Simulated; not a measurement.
## Ba: optical spectrum from first principles

Aim: the dielectric function of Ba, and the optical constants that follow from it. The cell comes from an older database entry, whose edges can differ from later determinations, mostly by under a per cent.

Method: DFT, PBE, plane-wave PAW, default files, scalar-relativistic, independent-particle optical response without local fields.

The database entry behind the starting cell differs from later determinations by our own check (0.1 to 0.3 % short, probably kX units), so it need not match the best structure at ambient conditions.

**1. The structure**

It takes space group Im-3m (No. 229, cubic). The conventional cell has a = 5.013 Å, b = 5.013 Å, c = 5.013 Å, α = 90.00°, β = 90.00°, γ = 90.00°. Nearest to Ba lie 8 Ba at 4.34 Å.

**2. Ground state and bands**

First the ground state: is it a metal or has it a gap?

This step: DFT, PBE, plane-wave PAW, default files, scalar-relativistic, ground state.

File input.yaml:

```yaml
crystal:
  lattice:
    - [-2.5065, 2.5065, 2.5065]
    - [2.5065, -2.5065, 2.5065]
    - [2.5065, 2.5065, -2.5065]
  atoms:
    - { symbol: Ba, position: [0.0, 0.0, 0.0] }
kpoints:
  mp_grid: { grid: [6, 6, 6] }
  band_path:
    path:
      - [[0.0, 0.0, 0.0], [0.5, -0.5, 0.5], [0.0, 0.0, 0.5], [0.0, 0.0, 0.0], [0.25, 0.25, 0.25], [0.5, -0.5, 0.5]]
      - [[0.25, 0.25, 0.25], [0.0, 0.0, 0.5]]
    npoints: 10
scf:
  occupations: { method: fermi_dirac, width: 0.05 }
  n_extra_bands: 6
hamiltonian:
  xc: pbe
  pseudopotentials: { kind: paw }
output:
  forces: true
  stress: true
  populations: true
  write_bands: true
  write_density: true
  write_potential: true
  elf: true
  volumetric_format: npy
```

Run with:

```
$ dft run input.yaml --threads 4 --pin off --max-ram 8192MiB --backend cpu --events-out ev --progress --plain --runs-dir out
```

Numbers of over 12 decimals in the logs are rounded to 6 here.

The log of the run:

```text
scf.n_extra_bands = 6 over 5 filled bands (N_el = 10.0): the run solves 11 bands
Engine: dft, aarch64-unknown-linux-gnu
Pseudopotentials: kind: paw
Pseudopotential: Ba, paw, valence charge 10, recommended cutoff 420 eV (normal), Ba.paw
Functional definition: PBE
  parameter kappa = 0.804
  parameter beta = 0.066725
  exchange = pbe_x(kappa = kappa, mu = beta*pi^2/3)
  correlation = pbe_c(beta = beta)
Crystal: 1 atoms, lattice volume = 62.989 Å³
Basis set: ecut = 420 eV, 1253 PW (Γ), exchange–correlation on 60×60×60 points (8 copies of the dense FFT grid, shifted against one another)
Bands: 11, of which v1, the nominal top of the filled ones, is band 5 counted from 1 (4 counted from 0)
Symmetry: 48 space group operations
Space group: Im-3m (ITA 229), of the structure as read, at distance tolerance 4.0e-5 Å
k-points: 16 of 216
Non-local potential: Ba, projectors of the file, l = 0: 3, l = 1: 2, l = 2: 2, l = 3: 2
PAW form: soft (Blöchl's): semilocal exchange-correlation on the pseudo side does not see the compensation charge
PAW one-centre angular grid: Ba, 194 points (default); XC on 64 Gauss nodes
Initial density: superposition of atomic densities (neutral atoms: chi_scale 0, normalization atom), corrected by the library's trained network
Initial wavefunctions: pseudopotential atomic-orbital guess
Functional: x = pbe(κ = 0.804, μ = 0.219515), c = pbe(β = 0.066725)
SCF iter   1: F=—  HF=-5949.538615 eV  |F-HF|=—  |Δ(HF+E_count)|=         —  Δρ=1.09e-3  dr2=1.21e-3  ethr=1.77e-3  ⟨swp⟩=7.9  Hψ=1635  notcnv=0
preconditioner: auto → Kerker (q_TF=auto, 2.008 Å⁻¹)  [metal: Δε(μ)=0.039 eV  Ē_g=3.757 eV  σ=0.050 eV  W_gap=0.19  n_scr=12 (ndim 8)  ℏωp=6.6 eV  f_vac=0.000  D(μ)=1.71/eV (n_scr^D=12)]
SCF iter   2: F=—  HF=-5949.538696 eV  |F-HF|=—  |Δ(HF+E_count)|=   8.08e-5  Δρ=7.55e-4  dr2=6.28e-4  ethr=1.21e-5  ⟨swp⟩=2.4  Hψ=368  notcnv=0  defer=2
SCF iter   3: F=—  HF=-5949.538651 eV  |F-HF|=—  |Δ(HF+E_count)|=   4.54e-5  Δρ=1.34e-4  dr2=1.57e-5  ethr=6.28e-6  ⟨swp⟩=2.4  Hψ=243  notcnv=0  defer=2
SCF iter   4: F=—  HF=-5949.538652 eV  |F-HF|=—  |Δ(HF+E_count)|=   1.31e-6  Δρ=6.02e-5  dr2=1.55e-6  ethr=1.57e-7  ⟨swp⟩=2.0  Hψ=252  notcnv=0  defer=2
iter 5 did not close the SCF: its close was put off for the readings that it lacked (scf_convergence_deferred on its scf_iter line)
SCF iter   5: F=-5949.538653 eV  HF=-5949.538653 eV  |F-HF|=3.45e-8  |Δ(HF+E_count)|=   1.35e-6  Δρ=9.07e-6  dr2=5.33e-8  ethr=1.55e-8  ⟨swp⟩=2.0  Hψ=237  notcnv=0  defer=2
SCF iter   6: F=-5949.538653 eV  HF=-5949.538653 eV  |F-HF|=2.64e-9  |Δ(HF+E_count)|=   4.14e-8  Δρ=1.88e-6  dr2=2.09e-9  ethr=5.33e-10  ⟨swp⟩=8.5  Hψ=1150  notcnv=0
SCF 1 converged in 6 iterations: F = -5949.538653 eV  dr2 = 2.09e-9
  greatest PAW one-centre occupation: 0.959 electrons in one spin orbital (limit 2), on the Ba atom at site 0 (counted from 0), in its partial waves of l = 0
NSCF: frozen V_eff on 62 k-points
SCF converged after 6 iterations
Free energy (F): -5949.538653 eV
Harris-Foulkes:  -5949.538653 eV  (|F-HF|=2.64e-9)
Internal energy: -5949.524536 eV  (E = F + TS)
E sigma→0 (E₀):  -5949.531595 eV
Entropy (-TS):   -0.014117 eV (-14.117 meV/atom)
Fermi energy:    5.861565 eV
--- Per-component energies (eV) ---
  E_band       = -84.906580
  E_kinetic    = 166.416536
  E_local      = -376.958521  (includes V_loc(G=0)·N_el)
  E_nonlocal   = 57.086213
  E_hartree    = 118.945873
  E_xc         = -166.513297
  E_vxc        = -133.576726  (∫ρ·V_xc dr)
  E_paw        = -5225.823586  (= ΣΔE_a)
  E_vpaw       = -35.766108  (= ΣTr[D̂ρ^β])
  E_aug_tail   = -0.000002  (compensation charges beyond the density's cutoff)
  E_ewald      = -522.677753
  E_smearing   = -0.014117  (= −TS)
  E_closure    = 0.000000  (closes the sum)
  Σ components = -5949.538653   (vs F -5949.538653, Δ=0.00e0)
--- Forces (eV/Å), atoms counted from 1 ---
  atom   1  Ba    -0.00000000    -0.00000000     0.00000000
  max |Σ_I F_I| component: 6.06e-32 eV/Å
--- Stress (GPa, compression-positive) ---
        0.126978       0.000000      -0.000000
        0.000000       0.126978       0.000000
        0.000000       0.000000       0.126978
  P = ⅓ Tr σ = 0.1270 GPa (1.270 kbar)
--- Band table (eV; the first three rows and the last of 16) ---
  k-point 0: bands = [... 1 lower, -7.9868, -7.9868, -7.9868, 3.0945, 7.6737, 7.6737, 7.6737, 9.0708, ... 2 higher]
  k-point 1: bands = [... 1 lower, -8.1085, -8.0246, -7.9876, 3.5885, 7.2945, 7.3348, 8.1666, 8.6998, ... 2 higher]
  k-point 2: bands = [... 1 lower, -8.3381, -8.0985, -7.9892, 4.6034, 6.7500, 6.7814, 8.9953, 9.1896, ... 2 higher]
  k-point 15: bands = [... 1 lower, -8.3060, -8.3060, -8.3060, 5.2949, 5.2949, 9.8625, 9.8625, 9.8625, ... 2 higher]
--- Löwdin populations: 1 site ---
  site symbol       q [e]
     0     Ba      9.4019
  spilling = 0.059810 (of n_electrons = 10.000000)
```

It took 0.65 s on 4 threads of Arm Neoverse V1, shared host; peak memory 0.3 GiB.

Read-outs, printed or worked out from the files:

| Quantity | Value |
| --- | --- |
| free energy | -5949.5387 eV |
| Fermi energy | 5.862 eV |
| electrons | 10 |
| symmetry operations | 48 |
| pressure | 0.1270 GPa |
| volume | 62.99 Å³ |
| gap on the path | 0 eV |

There are states at the Fermi level within the smearing, so the occupations stay smeared and the carriers get a Drude term. The cell is left with a pressure of 0.1 GPa, as it stands unrelaxed at this level.

Electronic bands along the path, in eV, zero at the Fermi level; # counts the bands kept:

| point | #1 | #2 | #3 | #4 | #5 |
| --- | --- | --- | --- | --- | --- |
| Γ | -2.77 | 1.81 | 1.81 | 1.81 | 3.21 |
| halfway | -0.92 | 0.68 | 1.80 | 1.80 | 2.83 |
| H | -0.57 | -0.57 | 4.00 | 4.00 | 4.00 |
| halfway | -0.26 | 0.14 | 1.75 | 1.81 | 4.18 |
| N | -0.91 | 0.67 | 1.21 | 3.18 | 3.76 |
| halfway | -1.76 | 1.10 | 1.14 | 2.89 | 2.94 |
| Γ | -2.77 | 1.81 | 1.81 | 1.81 | 3.21 |
| halfway | -1.30 | 0.81 | 0.81 | 3.26 | 3.26 |
| P | 0.50 | 0.50 | 0.50 | 3.53 | 3.86 |
| halfway | 0.24 | 0.24 | 0.47 | 3.24 | 3.24 |
| H | -0.57 | -0.57 | 4.00 | 4.00 | 4.00 |
| jump to P | 0.50 | 0.50 | 0.50 | 3.53 | 3.86 |
| halfway | -0.33 | 0.51 | 0.89 | 3.44 | 3.81 |
| N | -0.91 | 0.67 | 1.21 | 3.18 | 3.76 |

The electronic bands as a text plot (rows in eV, shown from -2.8 to 4.7 only):

```
    4.6 |          **        **                     **    *    **
    4.2 |         *    ****    *            * *    *         *
    3.9 |    *     ****    **   *              ****      ******
    3.6 |   * ** * * *       ***           * *******    *  *** **
    3.3 |***    * *   *      *****  ***    **       **** *    ***
    3.0 | *     ***   *     *    ***** ****
    2.7 |     **       *   *
    2.4 |  * *   *     *          *      *              *
    2.1 |  **   *       *          **   *
    1.8 |*******         **         ****               *
    1.4 |                 *       **    **
    1.1 |    *              **** *        *           *       ***
    0.8 |     **           ******          *                **  *
    0.5 |                 *                 **********     *****
    0.2 |       *        *                    *  *****      *
   -0.1 |        *      **                            **     *
   -0.4 |       ********  *                  *          ***   *
   -0.7 |                  **               *                  **
   -1.1 |     **             ****
   -1.4 |    *                             *
   -1.7 |                        *        *
   -2.0 |   *                     *
   -2.3 |  *                       *     *
   -2.6 |**                         *****
         Γ           H       N        Γ         P        H|P    N
```

Valence density in the ac plane of the conventional cell at fractional y = 0.000, with atoms of Ba within 0.2 Å of it. It is the smooth field of the valence electrons, not physical close to the nuclei.

Ten even steps from '0' (0.0 e/Å³) to '9' (1.3 e/Å³), each cell a mean:
```
49820000001596
99510000000379
64200000000135
11000000000001
00000000000000
00000000000000
00000000000000
00000000000000
00000000000000
00000000000000
32000000000012
86300000000258
89620000001499
28830000001694
```

ELF in the ac plane of the conventional cell at fractional y = 0.000, with atoms of Ba within 0.2 Å of it. It is the smooth field of the valence electrons, not physical close to the nuclei.

Ten even steps from '0' (0.05) to '9' (0.85), each cell a mean:
```
16972145214983
89951145312798
98620255311479
53101355420124
11113455542111
22345555554332
55555555555555
44455555555544
11234555543211
21112455531012
76311355410257
99731245311699
48961145213896
04972145215981
```

**3. Spectrum**

With the density converged, the vertical transitions are summed over the zone.

This step: DFT, PBE, plane-wave PAW, default files, scalar-relativistic, independent-particle optical response without local fields.

input.yaml, the sections that differ from step 2:

```yaml
kpoints:
  mp_grid: { grid: [8, 8, 8] }
scf:
  occupations: { method: fermi_dirac, width: 0.05 }
output:
  optics:
    e_range: [0, 20]
    de: 0.05
    sigma: 0.15
    drude_damping: 0.03
    nscf_kmesh: { grid: [10, 10, 10] }
    bands: { spectra_wanted_up_to: 20 }
# crystal, hamiltonian: as in step 2
```

The log of the run:

```text
[...]
Crystal: 1 atoms, lattice volume = 62.989 Å³
Basis set: ecut = 420 eV, 1253 PW (Γ)
Bands: 9, of which v1, the nominal top of the filled ones, is band 5 counted from 1 (4 counted from 0)
[... 1 set-up line as in the run before ...]
[...]
k-points: 29 of 512
[...]
SCF iter   1: F=—  HF=-5949.548757 eV  |F-HF|=—  |Δ(HF+E_count)|=         —  Δρ=9.83e-4  dr2=9.96e-4  ethr=1.77e-3  ⟨swp⟩=8.0  Hψ=2615  notcnv=0
[...]
SCF iter   6: F=-5949.548877 eV  HF=-5949.548877 eV  |F-HF|=2.73e-12  |Δ(HF+E_count)|=  2.09e-11  Δρ=1.39e-7  dr2=8.63e-12  ethr=1.00e-12  ⟨swp⟩=4.4  Hψ=982  notcnv=0
SCF 1 converged in 6 iterations: F = -5949.548877 eV  dr2 = 8.63e-12
[...]
NSCF: frozen V_eff on 47 k-points
output.optics: what the bands over the 39 summed would add to eps1, eps2 and the energy-loss function is held between a lower and an upper bound (4 Lanczos steps). eps1, eps2 and their loss function (loss_summed_bands) are given on every row as the summed bands alone make them. Along an axis, on a row where the two bounds hold the loss function to about 1 % of the greater of itself and 0.5 % of |1/eps|, its cell (loss_completed) is given, with the completed eps1 and eps2 that it is formed of (a cell that is left empty reads nan in the table and null in the record). The two bounds hold it so along every axis on all 400 rows up to 20.000 eV. [rest of the remark cut]
SCF converged after 6 iterations
Free energy (F): -5949.548877 eV
[...]
Internal energy: -5949.540889 eV  (E = F + TS)
E sigma→0 (E₀):  -5949.544883 eV
Entropy (-TS):   -0.007988 eV (-7.988 meV/atom)
Fermi energy:    5.816917 eV
[...]
--- Band table (eV; the first three rows and the last of 29) ---
[...]
```

Run time: 8.5 s. Hardware: 4 threads; peak memory 0.94 GiB; 32 s of CPU time.

Numbers from this step:

| Item | Value |
| --- | --- |
| main peak of the optical conductivity above 1 eV, first axis | 14.71 eV |
| centre of weight of the strongest loss peak in the window | 6.736 eV |
| Drude plasma energy, first axis | 2.783 eV |
| bands summed | 39 |
| spectra valid up to | 24.10 eV |
| program's estimate of the k-sum error in Im epsilon | 0.22 % |
| electrons in the f-sum | 10.18 |

The Im ε, any direction by photon energy; read off at these points:

| photon energy (eV) | Im ε, any direction |
| --- | --- |
| 0.50 | 37.2 |
| 1.00 | 25.0 |
| 1.50 | 16.0 |
| 2.00 | 10.3 |
| 2.50 | 5.47 |
| 3.00 | 2.25 |
| 3.50 | 2.69 |
| 4.00 | 2.03 |
| 4.50 | 1.86 |
| 5.00 | 1.29 |
| 5.50 | 0.578 |
| 6.00 | 0.842 |
| 6.50 | 0.391 |
| 7.00 | 0.263 |
| 7.50 | 0.211 |
| 8.00 | 0.167 |
| 8.50 | 0.118 |
| 9.00 | 0.118 |
| 9.50 | 0.136 |
| 10.00 | 0.0837 |
| 10.50 | 0.0381 |
| 11.00 | 0.0284 |
| 11.50 | 0.0646 |
| 12.00 | 0.0399 |
| 12.50 | 0.0274 |
| 13.00 | 0.0294 |
| 13.50 | 0.0248 |
| 14.00 | 0.533 |
| 14.50 | 3.36 |
| 14.70 | 4.56 |
| 15.00 | 3.57 |
| 15.50 | 1.42 |
| 16.00 | 1.20 |
| 16.50 | 1.81 |
| 17.00 | 2.26 |
| 17.50 | 3.40 |
| 18.00 | 2.04 |
| 18.50 | 0.698 |
| 19.00 | 0.811 |
| 19.50 | 0.804 |
| 20.00 | 1.16 |

The Re ε, any direction by photon energy:

photon energy (eV), Re ε, any direction and a bar from the least value:
```
        1       -6.5 #####
        2       -8.4 
        3       -4.0 ###########
        4       -1.6 #################
        5       -1.2 ##################
        6       -0.3 ####################
        7        0.2 ######################
        8        0.6 #######################
        9        0.9 #######################
       10        1.1 ########################
       11        1.4 #########################
       12        1.7 #########################
       13        2.1 ##########################
       14        3.5 ##############################
       15        0.5 ######################
       16        1.6 #########################
       17        1.4 #########################
       18       -1.5 #################
       19        0.1 #####################
       20        0.0 #####################
```

The loss function −Im 1/ε at q → 0, any direction has structure finer than the step of the table below, so its rows give means over 0.5 eV, whole bins alone (the curve runs from 0.3 to 20 eV). Peaks (eV: height): 5.60: 1.37, 6.85: 2.76, 15.60: 0.851, 19.25: 1.35.

Loss function −Im 1/ε at q → 0, any direction against energy loss; means over each step:

| energy loss (eV) | loss function −Im 1/ε at q → 0, any direction |
| --- | --- |
| 1.0 | 0.0376 |
| 1.5 | 0.0543 |
| 2.0 | 0.0617 |
| 2.5 | 0.0924 |
| 3.0 | 0.122 |
| 3.5 | 0.307 |
| 4.0 | 0.314 |
| 4.5 | 0.412 |
| 5.0 | 0.433 |
| 5.5 | 1.03 |
| 6.0 | 1.10 |
| 6.5 | 2.30 |
| 7.0 | 2.24 |
| 7.5 | 0.897 |
| 8.0 | 0.422 |
| 8.5 | 0.191 |
| 9.0 | 0.133 |
| 9.5 | 0.122 |
| 10.0 | 0.0761 |
| 10.5 | 0.0256 |
| 11.0 | 0.0166 |
| 11.5 | 0.0262 |
| 12.0 | 0.0149 |
| 12.5 | 0.00822 |
| 13.0 | 0.00614 |
| 13.5 | 0.00522 |
| 14.0 | 0.0385 |
| 14.5 | 0.108 |
| 15.0 | 0.284 |
| 15.5 | 0.656 |
| 16.0 | 0.332 |
| 16.5 | 0.314 |
| 17.0 | 0.324 |
| 17.5 | 0.287 |
| 18.0 | 0.354 |
| 18.5 | 1.11 |
| 19.0 | 1.25 |
| 19.5 | 0.982 |

Values under 1 per cm are given as 1. The absorption coefficient, any direction by photon energy:

| photon energy (eV) | absorption coefficient, any direction (1/cm) |
| --- | --- |
| 1 | 4.1e5 |
| 2 | 6.7e5 |
| 3 | 6.3e5 |
| 4 | 5.8e5 |
| 5 | 6.1e5 |
| 6 | 4.8e5 |
| 7 | 1.8e5 |
| 8 | 86252 |
| 9 | 55550 |
| 10 | 40489 |
| 11 | 13361 |
| 12 | 18814 |
| 13 | 13293 |
| 14 | 2.0e5 |
| 15 | 1.9e6 |
| 16 | 7.2e5 |
| 17 | 1.4e6 |
| 18 | 2.6e6 |
| 19 | 1.2e6 |
| 20 | 1.6e6 |

Table of refractive index n and extinction k by photon energy:

| photon energy (eV) | n | k |
| --- | --- | --- |
| 1 | 3.11 | 4.02 |
| 2 | 1.57 | 3.29 |
| 3 | 0.543 | 2.07 |
| 4 | 0.704 | 1.44 |
| 5 | 0.535 | 1.21 |
| 6 | 0.532 | 0.791 |
| 7 | 0.518 | 0.254 |
| 8 | 0.785 | 0.106 |
| 9 | 0.969 | 0.0609 |
| 10 | 1.05 | 0.0399 |
| 11 | 1.19 | 0.0120 |
| 12 | 1.29 | 0.0155 |
| 13 | 1.46 | 0.0101 |
| 14 | 1.88 | 0.142 |
| 15 | 1.43 | 1.25 |
| 16 | 1.34 | 0.446 |
| 17 | 1.42 | 0.795 |
| 18 | 0.723 | 1.41 |
| 19 | 0.661 | 0.614 |
| 20 | 0.747 | 0.773 |

From ε follow the optical constants at some laser and lamp lines:

| wavelength (nm) | n | k | R (%) | 1/α |
| --- | --- | --- | --- | --- |
| 1064 | 2.78 | 3.754 | 60.8 | 23 nm |
| 800 | 2.30 | 3.365 | 58.6 | 19 nm |
| 633 | 1.68 | 3.311 | 63.0 | 15 nm |
| 532 | 1.10 | 2.652 | 61.6 | 16 nm |
| 405 | 0.50 | 1.954 | 67.0 | 16 nm |
| 308 | 0.70 | 1.425 | 43.2 | 17 nm |
| 193 | 0.39 | 0.539 | 29.9 | 29 nm |

In reflection the computed colour is light grey: x = 0.316, y = 0.327, luminous reflectivity 63 %.

**4. Results**

| Quantity | Value |
| --- | --- |
| gap on the path | 0 eV |
| main peak of the optical conductivity above 1 eV, first axis | 14.7 eV |
| Drude plasma energy, first axis | 2.78 eV |
| centre of weight of the strongest loss peak in the window, first axis | 6.74 eV |

At this level (PBE, independent particles) Ba is a metal with a Drude plasma energy of 2.8 eV; it reflects 64 % at 550 nm. Along x the bare Drude plasma energy is 2.8 eV; Re ε first rises through zero at 6.60 eV, higher, since interband strength adds to the carriers'. The strongest loss structure up to 20 eV has its centre of weight at 6.7 eV; a free-electron gas of the 10.2 electrons in the f-sum would put its plasmon at 14.9 eV. In reflection the computed colour is light grey: x = 0.316, y = 0.327, luminous reflectivity 63 %. In the base run ε includes the program's bounded estimate of what the bands above those summed add. The carriers' damping of 0.03 eV is typed, not computed; at 0.8 eV the carriers give 1 % of Im ε along the first axis; the rest comes from the sum over bands, which at low energy also holds close bands and the noise of the mesh. Spin-orbit coupling is left out although heavy atoms are present. The Fermi-Dirac width of 0.05 eV acts as an electron temperature of 580 K in the carriers' term.

[Logs are printed without paths, hosts, clocks, repeated set-up lines and the standing remarks that a program may print on its own settings, such as how far it seeks lower states.]

[Hosts, paths, dates, database ids (printed as entryN), source tags and the programs' standing remarks are cut or masked in the printed files.]
